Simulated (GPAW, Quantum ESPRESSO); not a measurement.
# Al (Aluminum, Fm-3m): the Al K absorption edge

Do two independent programs agree on the Al K edge of Al (Aluminum, Fm-3m)? The same cell and functional are run with XSpectra and with GPAW.

Method: core-hole supercells, plane-wave PAW LDA (first program; GPAW 26.7.0 follows as the second), in Quantum ESPRESSO 7.5.

Most raw output is cut from this account.

## (1) The structure

The structure is cubic, space group Fm-3m (No. 225). Conventional cell: a = 4.050 Å, b = 4.050 Å, c = 4.050 Å, α = 90.00°, β = 90.00°, γ = 90.00°. Nearest to Al lie 12 Al at 2.86 Å.

## (2) Ground state of the crystal (Quantum ESPRESSO)

A plain self-consistent run shows whether there is a gap, which decides the set-up of the core-hole run.

The PAW data sets are made with ld1.x, with reconstruction data.

scf.in

```
&control
   calculation='scf', prefix='x', pseudo_dir='../pp', outdir='tmp', tprnfor=.true.
/
&system
   ibrav=0, nat=1, ntyp=1, nbnd=6
   ecutwfc=40, ecutrho=220
   occupations='smearing', smearing='mv', degauss=0.015
/
&electrons
   conv_thr=1.0e-08, electron_maxstep=120
   mixing_beta=0.5
/
ATOMIC_SPECIES
Al3 1.0 Al.lda-nl-kjpaw.UPF
CELL_PARAMETERS angstrom
  0.00000000 2.02480500 2.02480500
  2.02480500 0.00000000 2.02480500
  2.02480500 2.02480500 0.00000000
ATOMIC_POSITIONS crystal
Al3  0.00000000 0.00000000 0.00000000
K_POINTS automatic
11 11 11 0 0 0
```

The run is started by

```console
$ OMP_NUM_THREADS=1 mpirun --oversubscribe --bind-to none -np 4 pw.x -nk 4 -in scf.in > scf.out
```

The job ended after 1.2 s (4 MPI ranks of Arm Neoverse V2, shared host; peak memory 0.04 GiB).

Absorbing atoms carry a label of their own (element plus a letter or digit), as the spectrum program needs them as separate species.

The mesh shows no gap, so the system is treated as a metal and the core electron is put at the Fermi level (neutral cell).

## (3) Spectrum without a core hole, Al atom 1 (Quantum ESPRESSO)

Without a hole the spectrum is the empty density of states of the right symmetry on the absorber, weighted by matrix elements. It needs only the small cell and serves as the baseline.

The absorber has 12 Al at 2.86 Å (cuboctahedral, site symmetry m-3m).

xspectra.in

```
&input_xspectra
   calculation='xanes_dipole', edge='K'
   prefix='x', outdir='tmp', xiabs=1, xe0=7.6339
   xonly_plot=.false., x_save_file='xanes.sav'
   xniter=3000, xcheck_conv=20, xerror=0.005
   xcoordcrys=.false., xepsilon(1)=1, xepsilon(2)=0, xepsilon(3)=0
/
&plot
   xnepoint=413, xemin=-10, xemax=45, terminator=.true., cut_occ_states=.true.
   xgamma=0.4
/
&pseudos
   filecore='../Al.wfc'
/
&cut_occ
   cut_desmooth=0.1, cut_stepl=0.05, cut_stepu=0.05, cut_ierror=1e-5
/
12 12 12 0 0 0
```

The run is started by

```console
$ OMP_NUM_THREADS=1 mpirun --oversubscribe --bind-to none -np 4 xspectra.x -nk 4 -in xspectra.in > xspectra.out
```

The job ended after 14 s (4 MPI ranks; peak memory 0.13 GiB).

The Al K spectrum, Al atom 1, no core hole (energy from the energy zero of the input (xe0, at the border of filled and empty states); intensity scaled to a mean of 1 over the first 20 eV; the points at xe0, where the cut of filled states can leave a spike, are interpolated):

```csv
E (eV),intensity
-2.0,0.04
-1.4,0.06
-0.8,0.09
-0.2,0.19
0.4,0.37
1.0,0.59
1.6,0.58
2.2,0.58
2.8,0.70
3.4,0.69
4.0,0.82
4.6,0.93
5.2,0.96
5.8,1.07
6.4,1.15
7.0,1.08
7.6,1.00
8.2,1.06
8.8,0.92
9.4,1.00
10.0,0.92
10.6,1.13
11.2,1.09
11.8,1.01
12.4,1.30
13.0,1.21
13.6,1.26
14.2,1.24
14.8,1.22
15.4,1.30
16.0,1.34
16.6,1.12
17.2,1.31
17.8,1.20
18.4,1.02
19.0,1.01
19.6,1.00
20.2,0.98
20.8,1.01
21.4,0.87
22.0,0.83
22.6,0.77
23.2,0.71
23.8,0.62
24.4,0.45
25.0,0.35
25.6,0.34
26.2,0.32
26.8,0.25
27.4,0.23
28.0,0.22
28.6,0.31
29.2,0.36
29.8,0.44
30.4,0.49
31.0,0.66
31.6,1.03
```

Main maxima below 24 eV (height): 1.1 eV (0.60), 6.7 eV (1.21), 10.8 eV (1.19), 12.4 eV (1.30), 13.8 eV (1.27), 15.8 eV (1.45) and 17.2 eV (1.32). A K edge sees empty p states on the absorber.

## (4) Another broadening

The final state's lifetime shortens with energy, so measured features broaden above the edge; the saved Lanczos coefficients are redrawn with a width that grows.

xspectra_plot.in

```
&input_xspectra
   calculation='xanes_dipole', edge='K'
   prefix='x', outdir='tmp', xiabs=1, xe0=7.6339
   xonly_plot=.true., x_save_file='xanes.sav'
   xniter=3000, xcheck_conv=20, xerror=0.005
   xcoordcrys=.false., xepsilon(1)=1, xepsilon(2)=0, xepsilon(3)=0
/
&plot
   xnepoint=413, xemin=-10, xemax=45, terminator=.true., cut_occ_states=.true.
   gamma_mode='variable', gamma_energy(1)=4, gamma_energy(2)=25, gamma_value(1)=0.3, gamma_value(2)=2.5
/
&pseudos
   filecore='../Al.wfc'
/
&cut_occ
   cut_desmooth=0.1, cut_stepl=0.05, cut_stepu=0.05, cut_ierror=1e-5
/
12 12 12 0 0 0
```

The run is started by

```console
$ OMP_NUM_THREADS=1 xspectra.x -in xspectra_plot.in > xspectra_plot.out
```

It took 10 s on 1 MPI rank; peak memory 0.15 GiB.

With a Lorentzian half width 0.3 eV up to 4 eV, rising linearly to 2.5 eV at 25 eV, the maxima are 1.1 eV (0.67), 2.9 eV (0.77), 4.6 eV (0.98), 6.6 eV (1.17) and 15.2 eV (1.21).

## (5) Supercell without a hole, the energy reference (Quantum ESPRESSO)

The photon energy needs a difference of total energies, so the cell and mesh of the coming hole run are first run without a hole.

scf.in

```
&control
   calculation='scf', prefix='x', pseudo_dir='../pp', outdir='tmp', tprnfor=.true.
/
&system
   ibrav=0, nat=8, ntyp=1, nbnd=16
   ecutwfc=40, ecutrho=220
   occupations='smearing', smearing='mv', degauss=0.015
/
&electrons
   conv_thr=8.0e-08, electron_maxstep=120
   mixing_beta=0.5
/
ATOMIC_SPECIES
Al 1.0 Al.lda-nl-kjpaw.UPF
CELL_PARAMETERS angstrom
  0.00000000 4.04961000 4.04961000
  4.04961000 0.00000000 4.04961000
  4.04961000 4.04961000 0.00000000
ATOMIC_POSITIONS crystal
Al   0.00000000 0.00000000 0.00000000
Al   0.00000000 0.00000000 0.50000000
Al   0.00000000 0.50000000 0.00000000
Al   0.50000000 0.00000000 0.00000000
Al   0.00000000 0.50000000 0.50000000
Al   0.50000000 0.00000000 0.50000000
Al   0.50000000 0.50000000 0.00000000
Al   0.50000000 0.50000000 0.50000000
K_POINTS automatic
6 6 6 0 0 0
```

The run is started by

```console
$ OMP_NUM_THREADS=1 mpirun --oversubscribe --bind-to none -np 4 pw.x -nk 4 -in scf.in > scf.out
```

Wall time 4.7 s (4 MPI ranks); peak memory 0.08 GiB.

Reference energy: -52663.319 eV with the cores included.

## (6) The atom with a core hole (Quantum ESPRESSO)

The final state has one core electron fewer, so a PAW data set is made for an atom with that hole.

Al.lda-nl-kjpaw-1sch.ld1.in

```
&input
   title='Al', zed=13., rel=1, iswitch=3, dft='PZ',
   config='1s1 2s2 2p6 3s2 3p2 3d-1'
/
&inputp
   file_pseudopw='Al.lda-nl-kjpaw-1sch.UPF', author='',
   lpaw=.true.,
   pseudotype=3,
   lloc=2,
   which_augfun='PSQ',
   rmatch_augfun_nc=.true.,
   nlcc=.true.,
   new_core_ps=.true.,
   rcore=1.8,
   tm=.true.,
   zval=4,
   lgipaw_reconstruction=.true., use_paw_as_gipaw=.true.
/
5
3S  1  0  2.00  0.00  1.50  1.90  0.0
3S  1  0  0.00  6.00  1.50  1.90  0.0
3P  2  1  2.00  0.00  1.50  1.90  0.0
3P  2  1  0.00  3.50  1.50  1.90  0.0
3D  3  2  0.00  1.00  1.90  1.90  0.0
```

The run is started by

```console
$ ld1.x < Al.lda-nl-kjpaw-1sch.ld1.in > Al.lda-nl-kjpaw-1sch.ld1.out
```

The job ended after 0.65 s (1 MPI rank; peak memory 0.12 GiB).

Removing the core electron and adding it to the valence shell costs the free atom 1565.2 eV.

## (7) Supercell with XCH, Al atom 1 (Quantum ESPRESSO)

The holes are 5.7 Å apart. The excited electron is kept in the cell, where it fills the lowest empty states and screens the hole.

scf.in: that of step 5 with these lines changed.

```diff
@@ -4,3 +4,3 @@
 &system
-   ibrav=0, nat=8, ntyp=1, nbnd=16
+   ibrav=0, nat=8, ntyp=2, nbnd=17
    ecutwfc=40, ecutrho=220
@@ -13,2 +13,3 @@
 ATOMIC_SPECIES
+Al0 1.0 Al.lda-nl-kjpaw-1sch.UPF
 Al 1.0 Al.lda-nl-kjpaw.UPF
@@ -19,3 +20,3 @@
 ATOMIC_POSITIONS crystal
-Al   0.00000000 0.00000000 0.00000000
+Al0  0.00000000 0.00000000 0.00000000
 Al   0.00000000 0.00000000 0.50000000
```

The run is started by

```console
$ OMP_NUM_THREADS=1 mpirun --oversubscribe --bind-to none -np 4 pw.x -nk 4 -in scf.in > scf.out
```

It took 5.4 s on 4 MPI ranks; peak memory 0.08 GiB.

Energy with the hole: -51099.678 eV, cores included.

## (8) Spectrum with XCH, Al atom 1 (Quantum ESPRESSO)

The Lanczos recursion gives the spectrum without computing empty bands; each polarisation needs a run of its own on the full k mesh. xe0 is set between filled and empty states, and states below it are cut, here at the Fermi level, which holds the excited electron. The file of filecore holds the core orbital, taken from the hole-free data set.

xspectra.in: that of step 3 with these lines changed.

```diff
@@ -2,3 +2,3 @@
    calculation='xanes_dipole', edge='K'
-   prefix='x', outdir='tmp', xiabs=1, xe0=7.6339
+   prefix='x', outdir='tmp', xiabs=1, xe0=7.7742
    xonly_plot=.false., x_save_file='xanes.sav'
@@ -17,2 +17,2 @@
 /
-12 12 12 0 0 0
+6 6 6 0 0 0
```

The run is started by

```console
$ OMP_NUM_THREADS=1 mpirun --oversubscribe --bind-to none -np 4 xspectra.x -nk 4 -in xspectra.in > xspectra.out
```

Run time: 47 s. Hardware: 4 MPI ranks; peak memory 0.07 GiB.

The Al K spectrum, Al atom 1, excited-electron core hole (neutral cell) (energy from the energy zero of the input (xe0, at the border of filled and empty states); intensity scaled to a mean of 1 over the first 20 eV; the points at xe0, where the cut of filled states can leave a spike, are interpolated):

```csv
E (eV),intensity
-2.0,0.06
-1.5,0.07
-1.0,0.10
-0.5,0.16
0.0,0.37
0.5,0.64
1.0,0.80
1.5,0.85
2.0,0.97
2.5,1.01
3.0,0.95
3.5,1.21
4.0,1.42
4.5,1.27
5.0,1.30
5.5,1.31
6.0,1.25
6.5,1.27
7.0,0.96
7.5,0.93
8.0,1.02
8.5,0.98
9.0,0.90
9.5,0.93
10.0,1.12
10.5,1.02
11.0,0.94
11.5,1.11
12.0,1.28
12.5,1.24
13.0,1.30
13.5,0.94
14.0,0.83
14.5,1.03
15.0,1.24
15.5,0.92
16.0,0.87
16.5,0.92
17.0,0.92
17.5,0.77
18.0,0.77
18.5,0.76
19.0,0.81
19.5,0.72
20.0,0.75
20.5,0.68
21.0,0.60
21.5,0.62
22.0,0.59
22.5,0.51
23.0,0.47
23.5,0.37
24.0,0.32
24.5,0.28
25.0,0.26
25.5,0.25
26.0,0.29
26.5,0.27
27.0,0.24
27.5,0.27
28.0,0.31
28.5,0.45
29.0,0.60
29.5,0.73
30.0,0.92
30.5,1.20
31.0,1.38
31.5,1.53
32.0,1.35
```

Main maxima below 24 eV (height): 2.3 eV (1.03), 4.0 eV (1.43), 5.2 eV (1.36), 6.3 eV (1.33), 12.0 eV (1.29), 13.0 eV (1.32) and 15.0 eV (1.25). 

The total-energy difference is 1563.64 eV. One term is added: -13.88 eV, since the hole is spin-paired here and a spin-polarised one costs that much less in the free atom (computed apart). The photon energy is then 1549.76 eV. The tabulated edge of the element is 1559 eV. The functional leaves an error in such absolute values: in the free atom LDA prices this hole 7.2 eV below PBE (computed apart), and PBE is itself good to a few eV.

## (9) Another broadening

xspectra_plot.in: that of step 4 with these lines changed.

```diff
@@ -2,3 +2,3 @@
    calculation='xanes_dipole', edge='K'
-   prefix='x', outdir='tmp', xiabs=1, xe0=7.6339
+   prefix='x', outdir='tmp', xiabs=1, xe0=7.7742
    xonly_plot=.true., x_save_file='xanes.sav'
@@ -17,2 +17,2 @@
 /
-12 12 12 0 0 0
+6 6 6 0 0 0
```

The run is started by

```console
$ OMP_NUM_THREADS=1 xspectra.x -in xspectra_plot.in > xspectra_plot.out
```

The job ended after 2.5 s (1 MPI rank; peak memory 0.05 GiB).

With a Lorentzian half width 0.3 eV up to 4 eV, rising linearly to 2.5 eV at 25 eV, the maxima are 1.3 eV (0.89), 2.3 eV (1.09), 4.0 eV (1.57), 5.2 eV (1.37), 6.3 eV (1.28) and 12.2 eV (1.12).

## (10) Ground state of the crystal (GPAW)

The second program starts from its own ground state, on the same cell and functional.

scf.py

```python
import numpy as np
from ase import Atoms
from ase.parallel import parprint, paropen
from gpaw import GPAW, PW, FermiDirac, Mixer, MixerDif, setup_paths
from gpaw.test import gen
setup_paths.insert(0, '.')
gen('Al', name='nch1s', xcname='LDA', corehole=(1, 0, 0), write_xml=True)
from gpaw.mpi import world
world.barrier()

atoms = Atoms('Al',
    cell=[[0, 2.024805, 2.024805],
     [2.024805, 0, 2.024805],
     [2.024805, 2.024805, 0]],
    scaled_positions=[[0, 0, 0]],
    pbc=True)
atoms.calc = calc = GPAW(legacy_gpaw=True, mode=PW(500), xc='LDA', setups={0: 'nch1s'},
    kpts={'size': (10, 10, 10), 'gamma': True}, occupations=FermiDirac(0.05),
    charge=0, mixer=Mixer(0.1, 5, 50), maxiter=150,
    convergence={'density': 0.0001}, txt='scf.txt')
energy = atoms.get_potential_energy() + calc.get_reference_energy()
ef = calc.get_fermi_level()
out = dict(energy=energy, fermi=ef, forces=atoms.get_forces().tolist())
parprint(f'all-electron energy {energy:.4f} eV, Fermi level {ef:.4f} eV')
ev = np.array([[calc.get_eigenvalues(k, s) for k in range(len(calc.get_ibz_k_points()))] for s in range(calc.get_number_of_spins())])
out['homo'], out['lumo'], out['counts'] = ev[ev < ef].max(), ev[ev > ef].min(), sorted(set((ev < ef).sum((0, 2)).tolist()))
out['filled'] = (ev[:, 0] < ef).sum(1).tolist()
import json
with paropen('out.json', 'w') as f:
    json.dump(out, f)
```

The run is started by

```console
$ OMP_NUM_THREADS=1 mpirun -n 4 gpaw python scf.py
```

The mesh shows no gap, so the system is treated as a metal and the core electron is put at the Fermi level (neutral cell).

## (11) Spectrum without a core hole, Al atom 1 (GPAW)

This cheap baseline ignores the attraction of the hole: it shows the absorber's empty states as they are in the ground state. The data set with a hole of occupation 0 only carries the core orbital.

xas.py

```python
import numpy as np
from ase import Atoms
from ase.parallel import parprint, paropen
from gpaw import GPAW, PW, FermiDirac, Mixer, MixerDif, setup_paths
from gpaw.test import gen
setup_paths.insert(0, '.')
gen('Al', name='nch1s', xcname='LDA', corehole=(1, 0, 0), write_xml=True)
from gpaw.mpi import world
world.barrier()

atoms = Atoms('Al',
    cell=[[0, 2.024805, 2.024805],
     [2.024805, 0, 2.024805],
     [2.024805, 2.024805, 0]],
    scaled_positions=[[0, 0, 0]],
    pbc=True)
atoms.calc = calc = GPAW(legacy_gpaw=True, mode=PW(500), xc='LDA', setups={0: 'nch1s'},
    kpts={'size': (14, 14, 14), 'gamma': True}, occupations=FermiDirac(0.1),
    charge=0, mixer=Mixer(0.1, 5, 50), maxiter=150,
    convergence={'density': 0.0001}, txt='scf.txt')
energy = atoms.get_potential_energy() + calc.get_reference_energy()
ef = calc.get_fermi_level()
out = dict(energy=energy, fermi=ef, forces=atoms.get_forces().tolist())
parprint(f'all-electron energy {energy:.4f} eV, Fermi level {ef:.4f} eV')
ev = np.array([[calc.get_eigenvalues(k, s) for k in range(len(calc.get_ibz_k_points()))] for s in range(calc.get_number_of_spins())])
out['homo'], out['lumo'], out['counts'] = ev[ev < ef].max(), ev[ev > ef].min(), sorted(set((ev < ef).sum((0, 2)).tolist()))
out['filled'] = (ev[:, 0] < ef).sum(1).tolist()

from ase.units import Ha
from gpaw.xas import dipole_matrix_elements
nb = int(calc.get_number_of_electrons() / 2) + 13
top = nb
nscf = calc.fixed_density(kpts={'size': (13, 13, 13), 'gamma': True},
    convergence={'eigenstates': 1.0}, txt='nscf.txt')
nscf.diagonalize_full_hamiltonian(nbands=nb)
cell = atoms.cell.array
ops = [cell.T @ U.T @ np.linalg.inv(cell.T) for U in nscf.wfs.kd.symmetry.op_scc]
E = np.arange(-25, 34, 0.1)
fwhm = np.interp(E, [4, 25], [0.9, 3.5])
Y, X, zero, highest = 0, 0, 1e9, 1e9
for spin in range(nscf.get_number_of_spins()):
    wfs = nscf.wfs
    A = dipole_matrix_elements(wfs.setups[0])
    eps = np.zeros((wfs.kd.nibzkpts, nb))
    d = np.zeros((3, A.shape[1], wfs.kd.nibzkpts, nb), complex)
    for kpt in wfs.kpt_u:
        if kpt.s == spin and 0 in kpt.P_ani:
            eps[kpt.k] = kpt.eps_n * Ha
            d[:, :, kpt.k] = (kpt.weight * wfs.nspins / 2) ** 0.5 * np.inner(A, kpt.P_ani[0])
    world.sum(eps)
    world.sum(d)
    T = np.einsum('amkn,bmkn->abkn', d, d.conj()).real
    T = sum(np.einsum('ai,ijkn,bj->abkn', R, T, R) for R in ops) / len(ops)
    empty = eps > ef
    zero, highest = min(zero, eps[empty].min()), min(highest, eps[:, top - 1].min())
    lines = [(eps, T, empty)] if spin == 0 else lines + [(eps, T, empty)]
for eps, T, empty in lines:
    f = np.einsum('aakn->akn', T).reshape(3, -1)
    x = eps.ravel() - zero
    w = np.interp(x, E, fwhm) / 2.35482
    g = np.exp(-0.5 * ((E[:, None] - x) / w) ** 2) / (w * (2 * np.pi) ** 0.5)
    Y = Y + (f * empty.ravel()) @ g.T
    X = X + (f * ~empty.ravel()) @ g.T
out.update(E=E.round(2).tolist(), xas=Y.tolist(), xes=X.tolist(), zero=zero, valid=highest - zero, nk=len(eps), nb=nb)
for i in range(0, len(E), 10):
    parprint(f'{E[i]:7.2f}', *(f'{v:10.3e}' for v in Y[:, i]))
import json
with paropen('out.json', 'w') as f:
    json.dump(out, f)
```

The run is started by

```console
$ OMP_NUM_THREADS=1 mpirun -n 4 gpaw python xas.py
```

The Al K spectrum, Al atom 1, no core hole (energy from the lowest empty level; intensity scaled to a mean of 1 over the first 20 eV):

```csv
E (eV),intensity
-2.0,0.00
-1.5,0.00
-1.0,0.00
-0.5,0.05
0.0,0.23
0.5,0.42
1.0,0.57
1.5,0.67
2.0,0.62
2.5,0.62
3.0,0.73
3.5,0.75
4.0,0.81
4.5,0.97
5.0,0.98
5.5,1.10
6.0,1.19
6.5,1.18
7.0,1.14
7.5,1.06
8.0,1.01
8.5,0.98
9.0,0.95
9.5,0.95
10.0,0.97
10.5,1.00
11.0,1.05
11.5,1.10
12.0,1.16
12.5,1.20
13.0,1.21
13.5,1.21
14.0,1.21
14.5,1.24
15.0,1.26
15.5,1.25
16.0,1.22
16.5,1.19
17.0,1.16
17.5,1.13
18.0,1.09
18.5,1.04
19.0,0.99
19.5,0.95
20.0,0.92
20.5,0.89
21.0,0.86
21.5,0.82
22.0,0.77
22.5,0.71
```

Main maxima below 22 eV (height): 1.5 eV (0.67), 3.3 eV (0.76), 6.2 eV (1.19) and 15.2 eV (1.26). 

The same matrix elements for filled bands give the Al K emission of Al atom 1 (ground-state approximation; energy from the lowest empty level, largest value 1):

```csv
E (eV),emission
-24.00,0.00
-23.25,0.00
-22.50,0.00
-21.75,0.00
-21.00,0.00
-20.25,0.00
-19.50,0.00
-18.75,0.00
-18.00,0.00
-17.25,0.00
-16.50,0.00
-15.75,0.00
-15.00,0.00
-14.25,0.00
-13.50,0.00
-12.75,0.00
-12.00,0.00
-11.25,0.00
-10.50,0.02
-9.75,0.06
-9.00,0.11
-8.25,0.18
-7.50,0.24
-6.75,0.33
-6.00,0.41
-5.25,0.51
-4.50,0.61
-3.75,0.75
-3.00,0.82
-2.25,1.00
-1.50,0.83
-0.75,0.95
0.00,0.58
0.75,0.03
1.50,0.00
2.25,0.00
3.00,0.00
```

Emission maxima: -2.2 eV (1.00) and -0.6 eV (0.98).

## (12) Reference energy of the supercell (GPAW)

Total energies of two programs can't be mixed, so the cell and mesh of GPAW's hole run get a reference energy of their own.

scf.py: that of step 10 with these lines changed.

```diff
@@ -10,10 +10,17 @@
 
-atoms = Atoms('Al',
-    cell=[[0, 2.024805, 2.024805],
-     [2.024805, 0, 2.024805],
-     [2.024805, 2.024805, 0]],
-    scaled_positions=[[0, 0, 0]],
+atoms = Atoms('Al8',
+    cell=[[0, 4.04961, 4.04961],
+     [4.04961, 0, 4.04961],
+     [4.04961, 4.04961, 0]],
+    scaled_positions=[[0, 0, 0],
+     [0, 0, 0.5],
+     [0, 0.5, 0],
+     [0.5, 0, 0],
+     [0, 0.5, 0.5],
+     [0.5, 0, 0.5],
+     [0.5, 0.5, 0],
+     [0.5, 0.5, 0.5]],
     pbc=True)
 atoms.calc = calc = GPAW(legacy_gpaw=True, mode=PW(500), xc='LDA', setups={0: 'nch1s'},
-    kpts={'size': (10, 10, 10), 'gamma': True}, occupations=FermiDirac(0.05),
+    kpts={'size': (5, 5, 5), 'gamma': True}, occupations=FermiDirac(0.1),
     charge=0, mixer=Mixer(0.1, 5, 50), maxiter=150,
```

The run is started by

```console
$ OMP_NUM_THREADS=1 mpirun -n 4 gpaw python scf.py
```

Reference energy: -52660.586 eV with the cores included.

[end of part 1 of 2]

[Logs are printed without paths, hosts, clocks, repeated set-up lines and the standing remarks that a program may print on its own settings, such as how far it seeks lower states.]

[Hosts, paths, dates, database ids (printed as entryN), source tags and the programs' standing remarks are cut or masked in the printed files.]

[Lists of maxima count a maximum above −3 eV only where it reaches 4 % of the highest in the window and stands out from its surroundings by 2 % of it (1.5 % where it reaches 55 %); shoulders and weaker maxima are passed over, and of the rest the first, up to two pre-edge ones and the few strongest are named.]
